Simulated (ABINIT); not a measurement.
System: WS2 (Tungstenite), space group P6_3/mmc.

```
W S
1.0
     3.12503    0.00000    0.00000
    -1.56251    2.70635    0.00000
     0.00000    0.00000   12.15699
W S
2 4
Direct
  0.33333 0.66667 0.25000
  0.66667 0.33333 0.75000
  0.33333 0.66667 0.62159
  0.66667 0.33333 0.12159
  0.33333 0.66667 0.87841
  0.66667 0.33333 0.37841
```

Level of theory: DFT LDA, scalar-relativistic, plane waves, PseudoDojo norm-conserving pseudopotentials, in ABINIT 10.8.3. Settings: cutoff 29 Ha, 9×9×2 k-mesh, nonlocal form spherical harmonics, fixed occupations, q point (0, 0, 0), field response on, tolvrs 1.00e-10.

Question: Give the high-frequency dielectric tensor at this level of theory.

With one main axis (hexagonal system), two principal values must be equal and the third, along that axis, is free. The principal values of the high-frequency dielectric tensor are 6.72, 14.17 and 14.17.

High-frequency dielectric tensor:

```
14.17  0.00  0.00
 0.00 14.17  0.00
 0.00  0.00  6.72
```

Wall times in the study that this comes from, which may hold more runs than are used here (ABINIT, LDA, WS2, 6 atoms, k-mesh 9×9×2, cutoff 29 Ha), all on 4 MPI ranks of Intel Xeon Platinum 8259CL at 2.50GHz (Skylake/Cascade Lake), shared host:

| run | wall time |
| --- | --- |
| single point | 67 s |
| zone-centre linear response | 40 min |

Each time is that of one step. Some steps read the files of earlier runs, which need not all be listed here.

[Host names and launcher messages were left out of these logs when they were recorded.]

[Logs are printed without paths, hosts, clocks, repeated set-up lines and the standing remarks that a program may print on its own settings, such as how far it seeks lower states.]

[Hosts, paths, dates, database ids (printed as entryN), source tags and the programs' standing remarks are cut or masked in the printed files.]
